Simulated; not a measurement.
# Si_i (8-fold void) (+1) in a 72-atom cell of SiO2 (P3_221), part 2 of 3

Wanted: the geometry of Si_i (8-fold void) at charge +1 in SiO2 (P3_221), and the states that it brings. We take a cell of 72 host atoms with 1 Si put in.

Plane-wave PAW DFT, PBEsol, HSE06 and PBE0; relaxation and single points of a defect supercell at fixed charge in a uniform background.

So far: Set-up; Geometry, PBEsol.

### Step 3. Relaxation, HSE06

Level of this step: plane-wave PAW DFT, HSE06; relaxation of all atoms of a supercell at fixed charge in a uniform background; PAW set soft_1.

A change of functional changes the forces, most of all where a carrier localises, so the structure is relaxed again under HSE06.

The sampling is now the zone centre alone.

qp1_M1.hrelax/input.yaml

```yaml
crystal:
  checkpoint: "../qp1_M1.relax.run"
  host: checkpoint
total_charge: 1
basis:
  ecutwfc: 420
  xc_grid: 2
hamiltonian:
  xc: hse06
  pseudopotentials: { kind: paw, paw: { folder: soft_1 } }
kpoints:
  mp_grid: { grid: [1, 1, 1] }
magnetization:
  spin_polarized: true
  initial_magnetization: 1
  spin_locking: { lock_magnetization: hard }
scf:
  occupations: { method: fixed }
  max_iter: 100
output:
  forces: true
  charged_corrections:
    epsilon: [2.49, 2.49, 2.52]
    static_epsilon: [4.63, 4.63, 4.85]
    defect_position: [1.0, 0.17373, 0.416667]
relax:
  f_tol: 0.03
  max_steps: 40
  escape_saddle: false
checkpoint:
  read: "../qp1_M1.relax.run"
  write: "../qp1_M1.hrelax.run"
  compress: false
  write_wavefunctions: true
  write_every: 100000
```

Run with:

```console
> dft run input.yaml --threads 8 --pin off --max-ram 18841MiB --backend cpu --events-out ev --progress --plain --runs-dir out
```

Numbers of over 12 decimals in the logs are rounded to 6 here.

Output:

```text
[...]
Warning: checkpoint.read: hamiltonian.xc differs: saved pbesol, current hse06; the SCF iterates under this deck's functional from the saved state
crystal.checkpoint: the structure is that of <dir>, a `relax` run, at its step 15: its result, under pbesol at a charge of 1 e; 73 atoms read, 0 with a starting moment; this deck's functional is hse06; crystal.structure_sha256 for this input is
exact exchange: scf.exx.singularity resolves to wigner_seitz, which cuts the screened interaction at the faces of the exchange supercell's Wigner-Seitz cell, so that each pair interacts once, at the shortest of its separations (the periodic images that this [...]
[...]
davidson cushion auto → on  (no smearing: the cushion is to keep the highest requested band from converging to the state above it; pin scf.eigensolver.cushion to override)
Crystal: 73 atoms, lattice volume = 923.038 Å³
Basis set: ecut = 420 eV, 18049 PW (Γ), exchange–correlation on 144×144×150 points (8 copies of the dense FFT grid, shifted against one another)
Bands: 267, of which v1, the nominal top of the filled ones, is band 194 counted from 1 (193 counted from 0)
Symmetry: 1 space group operations
[...]
k-points: 1
[...]
Starting moments: Σ|m| = 1 μB on 73 of 73 sites; this step starts from the density that it was given
[...]
iter 1 solved again at ethr=2.56e-4 eV; its pass at ethr=1.00e-1 eV (dr2=9.89e-1 eV) is discarded
[...]
SCF iter   2: F=—  HF=-43213.798190 eV  |F-HF|=—  |Δ(HF+E_count)|=   2.76e-1  Δρ=1.02e-3 (↑1.02e-3 ↓1.01e-3)  dr2=3.41e-2  dr2_m=1.32e-4  M=1.000 μB ∫|m|=1.105 μB  β_m=0.33  ethr=1.34e-5  ⟨swp⟩=5.0  Hψ=2846  notcnv=0
eigensolver tolerance schedule: the retry pair's looser diagonalisation over-reported the residual by 0.53 of it (diagonalisation noise at 0.57 of the residual, at the tolerance the schedule requests for it); [...]
SCF iter   3: F=—  HF=-43213.789449 eV  |F-HF|=—  |Δ(HF+E_count)|=   8.74e-3  Δρ=3.18e-4 (↑3.18e-4 ↓3.01e-4)  dr2=1.82e-3  dr2_m=5.98e-5  M=1.000 μB ∫|m|=1.106 μB  β_m=0.50  ethr=8.80e-6  ⟨swp⟩=3.0  Hψ=1183  notcnv=0
[...]
SCF iter   9: F=-43213.789525 eV  HF=-43213.789525 eV  |F-HF|=1.42e-8  |Δ(HF+E_count)|=   2.95e-7  Δρ=1.84e-6 (↑1.53e-6 ↓1.84e-6)  dr2=2.91e-8  dr2_m=1.55e-8  M=1.000 μB ∫|m|=1.111 μB  ethr=5.46e-11  ⟨swp⟩=5.0  Hψ=1626  notcnv=0
SCF 1 converged in 9 iterations: F = -43213.789525 eV  dr2 = 2.91e-8
[...]
Exchange kernel: α = 0.2500, screened, ω = 0.2079 Å⁻¹, Wigner–Seitz truncation, v(0) = 894.8054 eV·Å³, q-mesh 1×1×1, nearest image of the exchange supercell L = 9.90 Å, pair-density grid 45×45×54, without the augmentation charges, whose exchange is taken in [...]
Frozen-core exchange: fock
[...]
SCF iter   6: F=-43221.938956 eV  HF=-43221.938963 eV  |F-HF|=6.12e-6  |Δ(HF+E_count)|=   2.51e-4  Δρ=3.39e-5 (↑3.39e-5 ↓3.31e-5)  dr2=1.67e-5  dr2_m=2.29e-6  M=1.000 μB ∫|m|=1.171 μB  ethr=2.07e-7  ⟨swp⟩=4.0  Hψ=1507  notcnv=0
SCF 2 stopped early in 6 iterations: F = -43221.938956 eV  dr2 = 1.67e-5
  Residual-converged pass: ⟨swp⟩=4.0  Hψ=1668  notcnv=0  max |occ|·‖R‖ = 5.8e-6 eV (tolerance 6.7e-6 eV)  dr2=1.64e-5  dr2_m=2.31e-6  dr2_onsite=1.46e-6  max |Δocc| = 0.0e0
hybrid outer 1: dexx = +1.439e-1 eV, tail = 1.79e-4 eV
SCF iter   1: F=—  HF=-43221.937817 eV  |F-HF|=—  |Δ(HF+E_count)|=         —  Δρ=1.65e-5 (↑1.60e-5 ↓1.65e-5)  dr2=2.01e-6  dr2_m=7.18e-7  M=1.000 μB ∫|m|=1.172 μB  β_m=0.30  ethr=2.31e-7  ⟨swp⟩=7.0  Hψ=1363  notcnv=0
[...]
SCF iter   5: F=-43221.937823 eV  HF=-43221.937823 eV  |F-HF|=2.59e-8  |Δ(HF+E_count)|=   1.24e-7  Δρ=1.17e-6 (↑1.17e-6 ↓1.16e-6)  dr2=3.62e-8  dr2_m=2.24e-9  M=1.000 μB ∫|m|=1.172 μB  ethr=3.16e-11  ⟨swp⟩=7.5  Hψ=1886  notcnv=0  defer=6
SCF 3 converged in 5 iterations: F = -43221.937823 eV  dr2 = 3.62e-8
[...]
hybrid outer 2: dexx = +3.685e-6 eV, tail = 1.05e-7 eV, Δε = 2.06e-3 eV (about 5.48e-5 eV left of the loop's levels), ΔF = 5.66e-3 eV/Å (tail 4.32e-4)
this state was not tested for a lower state beside it, because the functional holds exact exchange (a hybrid, or Hartree-Fock), whose exchange loop this test does not read (fock_operator); [...]
relax step   1: F+E_penalty+E_count = -43221.93782342 eV  Δ(F+E_penalty+E_count) = +0.000e0 eV  max|allowed force component| = 2.959e-1 eV/Å  Δτ_max = 0.0000 Å  (20 SCF iters, accepted)
[...]
relax step   2: F+E_penalty+E_count = -43222.00937187 eV  Δ(F+E_penalty+E_count) = -7.155e-2 eV  max|allowed force component| = 2.154e-1 eV/Å  Δτ_max = 0.0210 Å  (7 SCF iters, dr2 threshold 5.47e-6 eV, accepted)
relax step   3: F+E_penalty+E_count = -43221.88894228 eV  Δ(F+E_penalty+E_count) = +1.204e-1 eV  max|allowed force component| = 9.852e-1 eV/Å  Δτ_max = 0.2000 Å  (12 SCF iters, dr2 threshold 2.90e-6 eV, rejected (line search))
relax step   4: F+E_penalty+E_count = -43222.14235879 eV  Δ(F+E_penalty+E_count) = -1.330e-1 eV  max|allowed force component| = 2.489e-1 eV/Å  Δτ_max = 0.1000 Å  (12 SCF iters, accepted)
relax step   5: F+E_penalty+E_count = -43222.15652691 eV  Δ(F+E_penalty+E_count) = -1.417e-2 eV  max|allowed force component| = 1.528e-1 eV/Å  Δτ_max = 0.1000 Å  (10 SCF iters, dr2 threshold 3.28e-5 eV, accepted)
relax step   6: F+E_penalty+E_count = -43222.15990241 eV  Δ(F+E_penalty+E_count) = -3.375e-3 eV  max|allowed force component| = 1.018e-1 eV/Å  Δτ_max = 0.0533 Å  (9 SCF iters, dr2 threshold 8.80e-6 eV, accepted)
relax step   7: F+E_penalty+E_count = -43222.16761911 eV  Δ(F+E_penalty+E_count) = -7.717e-3 eV  max|allowed force component| = 2.386e-2 eV/Å  Δτ_max = 0.0660 Å  (10 SCF iters, dr2 threshold 3.90e-6 eV, accepted)
relax step   8: F+E_penalty+E_count = -43222.16761948 eV  Δ(F+E_penalty+E_count) = -3.754e-7 eV  max|allowed force component| = 2.378e-2 eV/Å  Δτ_max = 0.0000 Å  (4 SCF iters, accepted)
relax step   9: F+E_penalty+E_count = -43222.16731923 eV  Δ(F+E_penalty+E_count) = +3.003e-4 eV  max|allowed force component| = 1.690e-1 eV/Å  Δτ_max = 0.1113 Å  (14 SCF iters, rejected (line search))
relax step  10: F+E_penalty+E_count = -43222.17063916 eV  Δ(F+E_penalty+E_count) = -3.020e-3 eV  max|allowed force component| = 3.962e-2 eV/Å  Δτ_max = 0.0545 Å  (13 SCF iters, accepted)
relax step  11: F+E_penalty+E_count = -43222.16946142 eV  Δ(F+E_penalty+E_count) = +1.178e-3 eV  max|allowed force component| = 1.431e-1 eV/Å  Δτ_max = 0.0976 Å  (13 SCF iters, dr2 threshold 1.56e-6 eV, rejected (line search))
relax step  12: F+E_penalty+E_count = -43222.15845069 eV  Δ(F+E_penalty+E_count) = +1.219e-2 eV  max|allowed force component| = 2.528e-1 eV/Å  Δτ_max = 0.0488 Å  (13 SCF iters, rejected (line search))
relax step  13: F+E_penalty+E_count = -43222.17258452 eV  Δ(F+E_penalty+E_count) = -1.945e-3 eV  max|allowed force component| = 1.421e-2 eV/Å  Δτ_max = 0.0244 Å  (10 SCF iters, accepted)
relax step  14: F+E_penalty+E_count = -43222.17434210 eV  Δ(F+E_penalty+E_count) = -1.758e-3 eV  max|allowed force component| = 1.870e-2 eV/Å  Δτ_max = 0.0354 Å  (13 SCF iters, accepted)
[...]
relax step  15: F+E_penalty+E_count = -43222.17570625 eV  Δ(F+E_penalty+E_count) = -1.364e-3 eV  max|allowed force component| = 2.341e-2 eV/Å  Δτ_max = 0.0314 Å  (11 SCF iters, accepted)
hybrid SCF converged: 2 outer / 11 inner (+0 warm-up), last move |dexx| = 1.88e-5 eV, tail = 1.29e-7 eV
Magnetization: 1.0000 μB (194.0000 up, 193.0000 down)
Absolute magnetization: 1.1702 μB (∫|ρ↑−ρ↓|, with the PAW one-centre terms)
[...]
Per-site moments (μB) at R_I (Å): [(0.000492322, 0.655792), (1.5493693909518824e-6, 0.662814), (0.000474564, 0.659088), [... 70 left out ...]
Free energy (F): -43222.175706 eV
[...]
Internal energy: -43222.175706 eV  (E = F + TS)
E sigma→0 (E₀):  -43222.175706 eV
Fermi energy:    5.233921 (↑ 5.233921, ↓ 2.845551) eV
[...]
--- Forces (eV/Å), atoms counted from 1 ---
  atom   1  Si     0.00086504     0.00178958     0.00407689
  atom   2  Si    -0.00054031    -0.00258436     0.00008712
  [... 1 atom left out ...]
  atom   4  O      0.00093958    -0.00368898     0.00472721
  [... 2 atoms left out ...]
  atom   7  O      0.00876142    -0.00552497    -0.00604825
  [... 3 atoms left out ...]
  atom  11  Si     0.00069282    -0.00821879    -0.00786381
  [... 3 atoms left out ...]
  atom  15  O      0.00220244     0.00084079     0.00386468
  [... 23 atoms left out ...]
  atom  39  Si     0.00152440    -0.00198278     0.00438208
  [... 5 atoms left out ...]
  atom  45  O     -0.00193752    -0.00207838    -0.00007762
  [... 7 atoms left out ...]
  atom  53  O      0.00356786    -0.00152444    -0.00335919
  [... 5 atoms left out ...]
  atom  59  O      0.00499204    -0.01079165     0.00798829
  [... 13 atoms left out ...]
  atom  73  Si     0.00418156    -0.00184160    -0.00603508
  max |Σ_I F_I| component: 9.73e-5 eV/Å
[...]
--- Band table (eV) ---
[...]
guard bands above this table: 25 of the run's 267 bands. The solve was not asked for them (output.publish_guard_bands: true or output.eigenvalues: true publishes all)
--- Relaxed structure (15 steps of the walk, 11 accepted, 0 SCFs on fresh bases) ---
  F+E_penalty+E_count = -43222.17570625 eV   max|allowed force component| = 2.341e-2 eV/Å
  atoms:
    - { symbol: Si, position: [-0.024035, 0.219334, 0.160015] }
    - { symbol: Si, position: [0.250213, 0.267600, -0.000568] }
    [... 1 atom left out ...]
    - { symbol: O, position: [0.066441, 0.323143, 0.290701] }
    [... 2 atoms left out ...]
    - { symbol: O, position: [0.251491, 0.112699, 0.426885] }
    [... 3 atoms left out ...]
    - { symbol: Si, position: [0.291464, 0.264783, 0.507287] }
    [... 3 atoms left out ...]
    - { symbol: O, position: [0.173025, 0.234739, 0.624486] }
    [... 23 atoms left out ...]
    - { symbol: Si, position: [0.708863, -0.026363, 0.326941] }
    [... 5 atoms left out ...]
    - { symbol: O, position: [0.827217, 0.061713, 0.209611] }
    [... 7 atoms left out ...]
    - { symbol: O, position: [0.933735, 0.256808, 0.543453] }
    [... 5 atoms left out ...]
    - { symbol: O, position: [0.748620, 0.861599, 0.407647] }
    [... 13 atoms left out ...]
    - { symbol: Si, position: [-7.549763236122664e-6, 0.165684, 0.417118] }
```

It took 19 min on 8 threads of Arm Neoverse V2, shared host; peak memory 2.7 GiB.

Relaxation path:

```tsv
step	energy less that of the first step (eV)	largest force component (eV/Å)
1	0.0000	0.2959
2	-0.0715	0.2154
3	0.0489	0.9852
4	-0.2045	0.2489
5	-0.2187	0.1528
6	-0.2221	0.1018
7	-0.2298	0.0239
8	-0.2298	0.0238
9	-0.2295	0.1690
10	-0.2328	0.0396
11	-0.2316	0.1431
12	-0.2206	0.2528
13	-0.2348	0.0142
14	-0.2365	0.0187
15	-0.2379	0.0234
```

Relaxation steps 3, 9, 11, 12 were tried and not accepted.

The atoms that moved most (Å):

```tsv
atom	dx	dy	dz	length
O23	0.080	-0.243	-0.267	0.370
O61	0.164	-0.189	0.265	0.365
O7	0.203	-0.160	0.247	0.357
O59	0.034	-0.252	-0.243	0.351
O25	0.089	-0.222	0.164	0.290
O41	0.142	-0.186	-0.162	0.285
O5	0.129	-0.163	-0.111	0.235
O43	0.066	-0.193	0.109	0.231
```

The largest force component ends at 0.0234 eV/Å, within the tolerance of 0.03 eV/Å. The energy fell by 0.24 eV.

Neighbours of Si73 at the end:

```tsv
atom	distance (Å)
O53	1.930
O4	1.931
O15	2.706
O45	2.706
Si39	2.720
Si11	2.723
O59	2.787
O7	2.790
```

[end of part 2 of 3]

[Logs are printed without paths, hosts, clocks, repeated set-up lines and the standing remarks that a program may print on its own settings, such as how far it seeks lower states.]

[Hosts, paths, dates, database ids (printed as entryN), source tags and the programs' standing remarks are cut or masked in the printed files.]

[A defect's name tells the site on which it was built; relaxed atoms can leave that site.]

[For some hosts the program warned that the k-mesh of the response run may be too coarse for force constants and the static dielectric constant; such warnings are not shown here.]
